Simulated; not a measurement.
**How AgBr absorbs and reflects light**

What colour and refractive index does AgBr have at this level of theory? The cell comes from an older database entry, whose edges can differ from later determinations, mostly by under a per cent.

Program: an electronic-structure code. Level of theory: DFT, PBE, plane-wave PAW, default files, scalar-relativistic, independent-particle optical response without local fields. Results are calculated unless marked as measured.

Most raw output is cut from this account.

The database entry behind the starting cell differs from later determinations by our own check (about 0.6 % short of the room-temperature cell), so it need not match the best structure at ambient conditions.

**1. The structure**

Symmetry: Fm-3m, No. 225, cubic system. Conventional cell: a = 5.740 Å, b = 5.740 Å, c = 5.740 Å, α = 90.00°, β = 90.00°, γ = 90.00°. Nearest to Ag lie 6 Br at 2.87 Å. Nearest to Br lie 6 Ag at 2.87 Å. Farther neighbours and most contacts between anions are not listed.

**2. Ground state and bands**

The self-consistent density comes first; it also tells whether there is a gap, which decides the occupations and the need for a Drude term.

This step: DFT, PBE, plane-wave PAW, default files, scalar-relativistic, ground state.

Input file input.yaml:

```yaml
crystal:
  lattice:
    - [0.0, 2.87015, 2.87015]
    - [2.87015, 0.0, 2.87015]
    - [2.87015, 2.87015, 0.0]
  atoms:
    - { symbol: Ag, position: [0.0, 0.0, 0.0] }
    - { symbol: Br, position: [0.5, 0.5, 0.5] }
kpoints:
  mp_grid: { grid: [7, 7, 7] }
  band_path:
    path:
      - [[0.0, 0.0, 0.0], [0.5, 0.0, 0.5], [0.5, 0.25, 0.75], [0.375, 0.375, 0.75], [0.0, 0.0, 0.0], [0.5, 0.5, 0.5], [0.625, 0.25, 0.625], [0.5, 0.25, 0.75], [0.5, 0.5, 0.5], [0.375, 0.375, 0.75]]
      - [[0.625, 0.25, 0.625], [0.5, 0.0, 0.5]]
    npoints: 6
scf:
  occupations: { method: fermi_dirac, width: 0.05 }
  n_extra_bands: 6
hamiltonian:
  xc: pbe
  pseudopotentials: { kind: paw }
output:
  forces: true
  stress: true
  populations: true
  write_bands: true
  write_density: true
  write_potential: true
  elf: true
  volumetric_format: npy
```

Command:

```console
$ dft run input.yaml --threads 4 --pin off --max-ram 8192MiB --backend cpu --events-out ev --progress --plain --runs-dir out
```

Wall time 1.9 s (4 threads of Intel Xeon Platinum 8375C at 2.90GHz (Ice Lake), shared host); peak memory 0.39 GiB; 3.1 s of CPU time.

Read-outs, printed or worked out from the files:

```
free energy                  : -10374.3486 eV
Fermi energy                 : 8.598 eV
gap by band count            : 0.7453 eV
electrons                    : 26
symmetry operations          : 48
pressure                     : 2.328 GPa
volume                       : 47.29 Å³
gap on the path              : 0.6722 eV
least direct gap on the path : 2.607 eV
```

There is a gap, 0.67 eV on the path, so no carriers' term is needed. The cell is left with a pressure of 2.3 GPa, as it stands unrelaxed at this level.

Electronic bands along the path, in eV, zero at the Fermi level; v1 is the highest filled band, c1 the lowest empty one:

| point | v4 | v3 | v2 | v1 | c1 | c2 | c3 | c4 |
| --- | --- | --- | --- | --- | --- | --- | --- | --- |
| Γ | -3.19 | -2.32 | -2.32 | -2.32 | 0.28 | 9.53 | 9.53 | 9.53 |
| halfway | -3.11 | -2.25 | -2.25 | -2.03 | 2.89 | 6.30 | 7.43 | 9.10 |
| X | -3.03 | -2.78 | -2.78 | -2.67 | 1.21 | 6.67 | 8.68 | 10.66 |
| halfway | -2.78 | -2.77 | -2.72 | -2.17 | 2.06 | 6.76 | 8.18 | 8.72 |
| W | -2.76 | -2.68 | -2.68 | -1.92 | 3.40 | 6.76 | 7.29 | 7.29 |
| halfway | -2.81 | -2.63 | -2.50 | -1.78 | 2.98 | 6.55 | 7.67 | 7.84 |
| K | -2.83 | -2.61 | -2.41 | -1.60 | 2.58 | 6.44 | 7.85 | 8.79 |
| halfway | -2.95 | -2.45 | -2.18 | -0.60 | 3.40 | 6.09 | 7.08 | 7.42 |
| Γ | -3.19 | -2.32 | -2.32 | -2.32 | 0.28 | 9.53 | 9.53 | 9.53 |
| halfway | -3.04 | -2.70 | -1.16 | -1.16 | 2.49 | 6.77 | 7.85 | 7.85 |
| L | -2.88 | -2.54 | -0.39 | -0.39 | 3.35 | 6.21 | 6.38 | 6.38 |
| halfway | -2.87 | -2.58 | -1.41 | -0.80 | 3.96 | 4.94 | 7.22 | 7.55 |
| U | -2.83 | -2.61 | -2.41 | -1.60 | 2.58 | 6.44 | 7.85 | 8.79 |
| halfway | -2.81 | -2.63 | -2.50 | -1.78 | 2.98 | 6.55 | 7.67 | 7.84 |
| W | -2.76 | -2.68 | -2.68 | -1.92 | 3.40 | 6.76 | 7.29 | 7.29 |
| halfway | -2.87 | -2.59 | -1.59 | -1.00 | 4.11 | 4.86 | 7.44 | 7.53 |
| L | -2.88 | -2.54 | -0.39 | -0.39 | 3.35 | 6.21 | 6.38 | 6.38 |
| halfway | -2.87 | -2.58 | -1.41 | -0.80 | 3.96 | 4.94 | 7.22 | 7.55 |
| K | -2.83 | -2.61 | -2.41 | -1.60 | 2.58 | 6.44 | 7.85 | 8.79 |
| jump to U | -2.83 | -2.61 | -2.41 | -1.60 | 2.58 | 6.44 | 7.85 | 8.79 |
| halfway | -2.79 | -2.73 | -2.52 | -2.38 | 1.63 | 6.67 | 8.42 | 10.02 |
| X | -3.03 | -2.78 | -2.78 | -2.67 | 1.21 | 6.67 | 8.68 | 10.66 |

Electrostatic potential energy in the ac plane of the conventional cell at fractional y = 0.000, with atoms of Ag and Br within 0.2 Å of it. With pseudopotentials it is smooth inside the atoms' cores, unlike the true potential.

Ten even steps from '_' (-67 eV) to '@' (12 eV), each cell a mean:
```
==++##@@@@%%--____..**@@@@%%**==
++**%%@@@@@@##----++%%@@@@@@##**
%%%%@@@@@@@@@@%%%%@@@@@@@@@@@@%%
@@@@@@@@@@@@@@@@@@@@@@@@@@@@@@@@
@@@@@@@@@@@@@@@@@@@@@@@@@@@@@@@@
**##@@@@@@@@%%######@@@@@@@@%%**
..--##@@@@%%**++++**##@@@@@@++..
__..**@@@@%%++====++##@@@@%%--__
__..**@@@@%%**====++##@@@@%%--__
--++%%@@@@@@##**++**%%@@@@@@##--
%%@@@@@@@@@@@@%%%%%%@@@@@@@@@@%%
@@@@@@@@@@@@@@@@@@@@@@@@@@@@@@@@
@@@@@@@@@@@@@@@@@@@@@@@@@@@@@@@@
####@@@@@@@@%%****##@@@@@@@@%%##
++**##@@@@@@++....--##@@@@%%**++
==++##@@@@%%--____..**@@@@%%++==
```

Valence density in the ac plane of the conventional cell at fractional y = 0.000, with atoms of Ag and Br within 0.2 Å of it. It is the smooth field of the valence electrons, not physical close to the nuclei.

Values in e/Å³, 16 rows by 16 columns, each cell a mean:
```
15  8  2  0  0  1  1  1  1  1  1  0  0  1  4 12
 5  3  1  0  0  0  1  1  1  1  1  0  0  0  1  4
 1  0  0  0  0  0  0  1  1  0  0  0  0  0  0  1
 0  0  0  0  0  0  0  0  0  0  0  0  0  0  0  0
 0  0  0  0  0  0  0  0  0  0  0  0  0  0  0  0
 1  1  0  0  0  0  1  2  2  1  0  0  0  0  1  1
 1  1  1  0  0  0  3  8 10  5  1  0  0  0  1  1
 0  1  1  0  0  1  5 15 18 10  2  0  0  1  1  1
 1  1  1  0  0  1  4 12 15  8  2  0  0  1  1  1
 1  1  1  0  0  0  1  4  5  3  1  0  0  0  1  1
 1  0  0  0  0  0  0  1  1  0  0  0  0  0  0  1
 0  0  0  0  0  0  0  0  0  0  0  0  0  0  0  0
 0  0  0  0  0  0  0  0  0  0  0  0  0  0  0  0
 2  1  0  0  0  0  1  1  1  1  0  0  0  0  1  2
10  5  1  0  0  0  1  1  1  1  1  0  0  0  3  8
18 10  2  0  0  1  1  1  0  1  1  0  0  1  5 15
```

**3. Spectrum**

With the density converged, the vertical transitions are summed over the zone.

This step: DFT, PBE, plane-wave PAW, default files, scalar-relativistic, independent-particle optical response without local fields.

input.yaml, the sections that differ from step 2:

```yaml
kpoints:
  mp_grid: { grid: [7, 7, 7] }
scf:
  occupations: { method: fixed }
output:
  optics:
    e_range: [0, 20]
    de: 0.05
    sigma: 0.1
    nscf_kmesh: { grid: [8, 8, 8] }
    bands: { spectra_wanted_up_to: 20 }
# crystal, hamiltonian: as in step 2
```

Run time: 4.3 s. Hardware: 4 threads; peak memory 0.69 GiB.

Read-outs, printed or worked out from the files:

```
electronic dielectric constant ε∞, mean over x, y and z (by symmetry where fewer were run)                                                          : 6.407
absorption onset, first axis (α over 10⁴ cm⁻¹, or the direct gap if that lies higher)                                                               : 2.607 eV
main peak of Im epsilon, first axis                                                                                                                 : 4.490 eV
photocurrent from vertical transitions in a film 500 nm thick on a perfect mirror (two passes), AM1.5G, no front reflection, all carriers collected : 4.934 mA/cm²
least direct gap on the mesh                                                                                                                        : 2.607 eV
bands summed                                                                                                                                        : 38
spectra valid up to                                                                                                                                 : 31.96 eV
program's estimate of the k-sum error in Im epsilon                                                                                                 : 0.12 %
electrons in the f-sum                                                                                                                              : 15.39
```

Im ε, any direction against photon energy; read off at these points:

| photon energy (eV) | Im ε, any direction |
| --- | --- |
| 2.00 | 0 |
| 2.50 | 0.0593 |
| 3.00 | 2.31 |
| 3.50 | 3.20 |
| 4.00 | 8.55 |
| 4.50 | 13.3 |
| 5.00 | 8.45 |
| 5.50 | 4.25 |
| 5.90 | 5.24 |
| 6.00 | 5.09 |
| 6.50 | 3.84 |
| 7.00 | 3.61 |
| 7.50 | 4.45 |
| 7.80 | 5.49 |
| 8.00 | 5.36 |
| 8.50 | 4.33 |
| 9.00 | 3.53 |
| 9.50 | 3.73 |
| 10.00 | 3.83 |
| 10.50 | 3.87 |
| 11.00 | 2.98 |
| 11.50 | 2.61 |
| 12.00 | 2.33 |
| 12.50 | 1.44 |
| 13.00 | 1.06 |
| 13.50 | 0.992 |
| 14.00 | 1.02 |
| 14.50 | 1.01 |
| 15.00 | 1.09 |
| 15.50 | 1.16 |
| 16.00 | 1.15 |
| 16.50 | 0.913 |
| 17.00 | 0.945 |
| 17.50 | 1.16 |
| 18.00 | 1.09 |
| 18.50 | 0.988 |
| 19.00 | 0.942 |
| 19.50 | 0.950 |
| 20.00 | 0.784 |

Table of Re ε, any direction by photon energy:

| photon energy (eV) | Re ε, any direction |
| --- | --- |
| 0.0 | 6.41 |
| 0.5 | 6.46 |
| 1.0 | 6.62 |
| 1.5 | 6.94 |
| 2.0 | 7.52 |
| 2.5 | 8.98 |
| 3.0 | 9.57 |
| 3.5 | 10.2 |
| 4.0 | 11.9 |
| 4.5 | 4.98 |
| 5.0 | -1.78 |
| 5.5 | 1.61 |
| 6.0 | 1.50 |
| 6.5 | 1.31 |
| 7.0 | 2.27 |
| 7.5 | 2.93 |
| 8.0 | 1.18 |
| 8.5 | 0.353 |
| 9.0 | 0.869 |
| 9.5 | 0.166 |
| 10.0 | 0.667 |
| 10.5 | -1.07 |
| 11.0 | -0.417 |
| 11.5 | -0.874 |
| 12.0 | -0.683 |
| 12.5 | -0.998 |
| 13.0 | -0.334 |
| 13.5 | -0.0432 |
| 14.0 | 0.206 |
| 14.5 | 0.319 |
| 15.0 | 0.492 |
| 15.5 | 0.439 |
| 16.0 | 0.272 |
| 16.5 | 0.413 |
| 17.0 | 0.610 |
| 17.5 | 0.602 |
| 18.0 | 0.305 |
| 18.5 | 0.578 |
| 19.0 | 0.382 |
| 19.5 | 0.264 |
| 20.0 | 0.360 |

The loss function −Im 1/ε at q → 0, any direction has structure finer than the step of the table below, so its rows give means over 0.5 eV, whole bins alone (the curve runs from 0 to 20 eV). Peaks (eV: height): 13.55: 1.01, 16.25: 0.924, 18.15: 0.950.

Loss function −Im 1/ε at q → 0, any direction against energy loss; means over each step:

energy loss (eV), loss function −Im 1/ε at q → 0, any direction and a bar:
```
      2.0       0.00 
      2.5       0.00 
      3.0       0.02 #
      3.5       0.03 #
      4.0       0.04 #
      4.5       0.07 ##
      5.0       0.13 ####
      5.5       0.21 ######
      6.0       0.18 ######
      6.5       0.23 #######
      7.0       0.20 ######
      7.5       0.16 #####
      8.0       0.18 #####
      8.5       0.23 #######
      9.0       0.26 ########
      9.5       0.26 ########
     10.0       0.25 ########
     10.5       0.26 ########
     11.0       0.34 ##########
     11.5       0.35 ###########
     12.0       0.40 ############
     12.5       0.50 ###############
     13.0       0.83 #########################
     13.5       0.99 ##############################
     14.0       0.96 #############################
     14.5       0.89 ###########################
     15.0       0.77 #######################
     15.5       0.75 #######################
     16.0       0.83 #########################
     16.5       0.89 ###########################
     17.0       0.75 #######################
     17.5       0.69 #####################
     18.0       0.85 ##########################
     18.5       0.79 ########################
     19.0       0.87 ##########################
     19.5       0.95 #############################
```

The refractive index n and extinction k by photon energy:

| photon energy (eV) | n | k |
| --- | --- | --- |
| 0.0 | 2.53 | 0 |
| 0.5 | 2.54 | 0 |
| 1.0 | 2.57 | 0 |
| 1.5 | 2.63 | 0 |
| 2.0 | 2.74 | 0 |
| 2.5 | 3.00 | 0.00989 |
| 3.0 | 3.12 | 0.371 |
| 3.5 | 3.24 | 0.494 |
| 4.0 | 3.64 | 1.17 |
| 4.5 | 3.10 | 2.15 |
| 5.0 | 1.85 | 2.28 |
| 5.5 | 1.76 | 1.21 |
| 6.0 | 1.85 | 1.38 |
| 6.5 | 1.64 | 1.17 |
| 7.0 | 1.81 | 0.999 |
| 7.5 | 2.03 | 1.10 |
| 8.0 | 1.83 | 1.47 |
| 8.5 | 1.53 | 1.41 |
| 9.0 | 1.50 | 1.18 |
| 9.5 | 1.40 | 1.34 |
| 10.0 | 1.51 | 1.27 |
| 10.5 | 1.21 | 1.59 |
| 11.0 | 1.14 | 1.31 |
| 11.5 | 0.968 | 1.35 |
| 12.0 | 0.933 | 1.25 |
| 12.5 | 0.615 | 1.17 |
| 13.0 | 0.624 | 0.851 |
| 13.5 | 0.689 | 0.720 |
| 14.0 | 0.790 | 0.647 |
| 14.5 | 0.830 | 0.607 |
| 15.0 | 0.918 | 0.592 |
| 15.5 | 0.916 | 0.632 |
| 16.0 | 0.853 | 0.675 |
| 16.5 | 0.841 | 0.543 |
| 17.0 | 0.931 | 0.507 |
| 17.5 | 0.977 | 0.593 |
| 18.0 | 0.847 | 0.643 |
| 18.5 | 0.928 | 0.532 |
| 19.0 | 0.836 | 0.563 |
| 19.5 | 0.790 | 0.601 |
| 20.0 | 0.782 | 0.502 |

The reflectivity at normal incidence, any direction has structure finer than the step of the table below, so its rows give means over 0.5 eV, whole bins alone (the curve runs from 0 to 20 eV). Peaks (eV: height): 5.00: 44.5, 8.10: 28.1, 10.55: 35.1, 12.50: 38.2, 18.00: 11.4.

Reflectivity at normal incidence, any direction against photon energy; means over each step:

photon energy (eV), reflectivity at normal incidence, any direction (%) and a bar from the least value:
```
      0.5       19.0 ###########
      1.0       19.4 ###########
      1.5       20.3 ############
      2.0       21.7 #############
      2.5       25.0 ################
      3.0       27.1 ##################
      3.5       29.3 ####################
      4.0       36.1 ##########################
      4.5       41.1 ##############################
      5.0       41.3 ##############################
      5.5       23.2 ##############
      6.0       25.2 ################
      6.5       21.2 #############
      7.0       18.6 ##########
      7.5       22.3 ##############
      8.0       27.7 ##################
      8.5       26.9 ##################
      9.0       22.6 ##############
      9.5       25.1 ################
     10.0       24.7 ################
     10.5       32.8 #######################
     11.0       28.0 ##################
     11.5       31.1 #####################
     12.0       30.8 #####################
     12.5       36.5 ##########################
     13.0       26.4 #################
     13.5       18.4 ##########
     14.0       13.0 #####
     14.5       10.5 ###
     15.0        9.1 ##
     15.5       10.0 ###
     16.0       11.4 ####
     16.5        8.6 ##
     17.0        6.8 
     17.5        8.3 #
     18.0       10.5 ###
     18.5        7.9 #
     19.0        9.2 ##
     19.5       10.2 ###
```

Optical constants at common wavelengths, from n + ik = √ε:

| wavelength (nm) | n | k | R (%) | 1/α |
| --- | --- | --- | --- | --- |
| 1064 | 2.59 | 0.000 | 19.6 | over 1 mm |
| 532 | 2.87 | 0.000 | 23.3 | over 1 mm |
| 450 | 3.13 | 0.255 | 26.9 | 140 nm |
| 365 | 3.19 | 0.474 | 28.2 | 61 nm |
| 308 | 3.63 | 1.235 | 36.8 | 20 nm |
| 248 | 1.85 | 2.282 | 44.5 | 8.6 nm |
| 193 | 1.66 | 1.219 | 22.4 | 13 nm |

Rows near the edge hang on the gap, which this functional as a rule makes too small, and phonon-assisted absorption is left out.

A film 1 µm thick would pass 60 % of daylight and look yellow in transmission (x = 0.429, y = 0.516). A larger true gap would move the edge to shorter wavelengths and change the colour.

The f-sum over the summed bands holds 15.4 of the cell's 26 electrons outside the frozen cores, 10 of which lie in bands more than 12 eV below the Fermi level, whose transitions come at higher energies. Up to 20 eV the strength has a mean oscillator energy of 7.3 eV, well above the main peak, so higher transitions carry much of it.

**4. Static response with local fields**

A static field by perturbation theory: the induced potential is included, and the Born charges come with it.

This step: DFT, PBE, plane-wave PAW, default files, scalar-relativistic, static field response by perturbation theory with local fields.

input.yaml, the sections that differ from step 3:

```yaml
dielectric: {}
# crystal, kpoints, scf, hamiltonian: as in step 3
# output: removed
```

Elapsed: 7.8 s, on 4 threads; peak memory 0.55 GiB; 28 s of CPU time.

This step gave:

- electronic dielectric constant ε∞, mean over x, y and z (by symmetry where fewer were run): 6.129

ε∞ with local fields:

```
6.13 0.00 0.00
0.00 6.13 0.00
0.00 0.00 6.13
```

Diagonal elements. Born, by row:

| atom | Z*xx (e) | Z*yy (e) | Z*zz (e) |
| --- | --- | --- | --- |
| Ag1 | 1.52 | 1.52 | 1.52 |
| Br2 | -1.52 | -1.52 | -1.52 |

Mean Born charges are Ag +1.52 and Br -1.52, against formal valences of +1 and -1. That of Ag exceeds its valence by 52 %, the mark of charge moving along hybridised bonds as the atoms shift.

**5. Outcome**

| Property | Result |
| --- | --- |
| gap on the path | 0.672 eV |
| least direct gap on the path | 2.61 eV |
| electronic dielectric constant ε∞, mean over x, y and z (by symmetry where fewer were run) (independent particles) | 6.41 |
| absorption onset, first axis (α over 10⁴ cm⁻¹, or the direct gap if that lies higher) | 2.61 eV |
| main peak of Im epsilon, first axis | 4.49 eV |
| photocurrent from vertical transitions in a film 500 nm thick on a perfect mirror (two passes), AM1.5G, no front reflection, all carriers collected | 4.93 mA/cm² |
| electronic dielectric constant ε∞, mean over x, y and z (by symmetry where fewer were run) (static response with local fields) | 6.13 |

**Reading.** At this level (PBE, independent particles) AgBr has ε∞ = 6.41 (6.13 with local fields) and n = 2.56 at 1550 nm; absorption sets in near 2.6 eV, and Im ε peaks at 4.5 eV. The gap is indirect (0.67 eV), so absorption without phonons can begin only at the direct gap of 2.61 eV. Lines 0.1 eV wide carry a tail of absorption under the direct gap, past the threshold already at 2.55 eV. Absorption passes 10⁴ cm⁻¹ from the direct gap on, 2.61 eV, inside the visible range. Distinct maxima of Im ε, read by a parabola through the highest points, lie at 4.49 eV (13), 5.91 eV (5.2), 7.82 eV (5.5) and 10.31 eV (4.4). The f-sum over the summed bands holds 15.4 of the cell's 26 electrons outside the frozen cores, 10 of which lie in bands more than 12 eV below the Fermi level, whose transitions come at higher energies. Up to 20 eV the strength has a mean oscillator energy of 7.3 eV, well above the main peak, so higher transitions carry much of it. A film 1 µm thick would pass 60 % of daylight and look yellow in transmission (x = 0.429, y = 0.516). A larger true gap would move the edge to shorter wavelengths and change the colour. With local fields and the functional's kernel the static response is 6.13 against 6.41 for independent particles (-4 %). In the base spectrum excitons and phonon-assisted transitions are missing, and so are local fields; PBE gaps are as a rule too small, which pulls the onset down and ε∞ up. In the base run ε includes the program's bounded estimate of what the bands above those summed add.

[Logs are printed without paths, hosts, clocks, repeated set-up lines and the standing remarks that a program may print on its own settings, such as how far it seeks lower states.]

[Hosts, paths, dates, database ids (printed as entryN), source tags and the programs' standing remarks are cut or masked in the printed files.]
